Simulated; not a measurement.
## Collinear magnetic orders of GdCl3

Does GdCl3 prefer parallel or opposed moments?

Main program and level: unnamed code; PBE with U = 3.6 eV on Gd f; plane-wave spin-polarised DFT, collinear, default PAW files, self-consistent single point.

## 1. Set-up

It takes space group P6_3/m (No. 176, hexagonal). Conventional cell: a = 7.363 Å, b = 7.363 Å, c = 4.105 Å, α = 90.00°, β = 90.00°, γ = 120.00°. Nearest to Gd lie 9 Cl at 2.82 to 2.91 Å. Nearest to Cl lie 3 Gd at 2.82 to 2.91 Å. Farther neighbours and most contacts between anions are not listed.

## 2. Run 1 (ferro ++)

The density is converged from the given moments; the state reached depends on that start.

All moments start parallel, the simplest order.

Contents of input.yaml:

```yaml
crystal:
  lattice:
    - [7.363, 0.0, 0.0]
    - [-3.6815, 6.3765450481, 0.0]
    - [0.0, 0.0, 4.105]
  atoms:
    - { symbol: Gd, position: [0.3333333333, 0.6666666667, 0.25], spin: 7.0 }
    - { symbol: Gd, position: [0.6666666667, 0.3333333333, 0.75], spin: 7.0 }
    - { symbol: Cl, position: [0.39, 0.3027, 0.25] }
    - { symbol: Cl, position: [0.0873, 0.39, 0.75] }
    - { symbol: Cl, position: [0.6973, 0.0873, 0.25] }
    - { symbol: Cl, position: [0.61, 0.6973, 0.75] }
    - { symbol: Cl, position: [0.9127, 0.61, 0.25] }
    - { symbol: Cl, position: [0.3027, 0.9127, 0.75] }
magnetization:
  spin_polarized: true
kpoints:
  mp_grid: { grid: [5, 5, 7] }
hamiltonian:
  xc: pbe
  hubbard: { sites: [{ species: Gd, l: f, u_eff: 3.6 }] }
scf:
  occupations: { method: fermi_dirac, width: 0.1 }
checkpoint:
  write: ground.run
  compress: false
  write_wavefunctions: false
  write_every: 100000
```

The run is started by

```bash
$ dft run input.yaml --threads 8 --pin off --max-ram 15360MiB --backend cpu --events-out ev --progress --plain --runs-dir out
```

The runs that follow: run 2 (antiferro +−); start 3: antiferro q=(0,1/2,0) +−−+; run 4 (antiferro q=(0,0,1/2) +−+−); run 5 (antiferro q=(0,1/2,0) +−+−); energies of the orders; against a Heisenberg model. Settings of the main run: cutoff 420 eV, 5×5×7 k-mesh, Fermi-Dirac occupations, smearing width 0.1 eV.

Before running: what should come out for the largest site moment in that state and next state?

The site moments add up to 13.84 μB, near the cell's 14.00 μB; the rest lies between the atoms. Of the runs that finished, the ferromagnetic state from the start «ferro ++» lies lowest, with moments up to 6.97 μB, 0.16 meV a magnetic atom below the next, an antiferromagnetic state. The two lowest states lie so close that the mesh, the functional or spin–orbit coupling could swap them.

```
lowest state found                : ferromagnetic (started as ferro ++)
largest site moment in that state : 6.97 μB
net moment a cell in that state   : 14 μB
next state                        : antiferromagnetic, 0.157 meV a magnetic atom higher
```

The moments on Gd change by no more than 1 % between the orders, so they keep their size. A coupling run on the lowest state with moments reads a negative rotation (-0.085 meV a cell at q = (0.00, 0.00, 0.29) of its cell, a point of a coarse mesh), so another order, collinear or not, may lie lower; for orders in the ranking the self-consistent energies outweigh this reading. The couplings rank the orders as the self-consistent runs do; the largest miss is 0.0490 meV, on an order at 0.157 meV.

Wall times in the study that this comes from, which may hold more runs than are used here (PBE+U, spin-polarised, GdCl3, cutoff 420 eV), all on 8 threads of Arm Neoverse V2, shared host:

| run | atoms | k-mesh | runs | wall time |
| --- | --- | --- | --- | --- |
| SCF | 8 | 5×5×7 | 2 | 5.5 to 9.4 s each |
| SCF | 16 | 5×3×7 | 2 | 93 to 99 s each |
| SCF | 16 | 5×5×4 | 1 | 48 s |
| SCF, exchange couplings and bands, from a saved state | 8 | 5×5×7 | 2 | 19 s to 1.7 min each |

Each time is that of one step. Some steps read the files of earlier runs, which need not all be listed here.

[Logs and program files are shortened in this print: banners, set-up blocks, solver, clock and traceback lines can be left out without a mark of their own.]

[Logs are printed without paths, hosts, clocks, repeated set-up lines and the standing remarks that a program may print on its own settings, such as how far it seeks lower states.]

[Hosts, paths, dates, database ids (printed as entryN), source tags and the programs' standing remarks are cut or masked in the printed files.]

[Where a cell is said to come from a database of computed structures, the database is the Materials Project.]
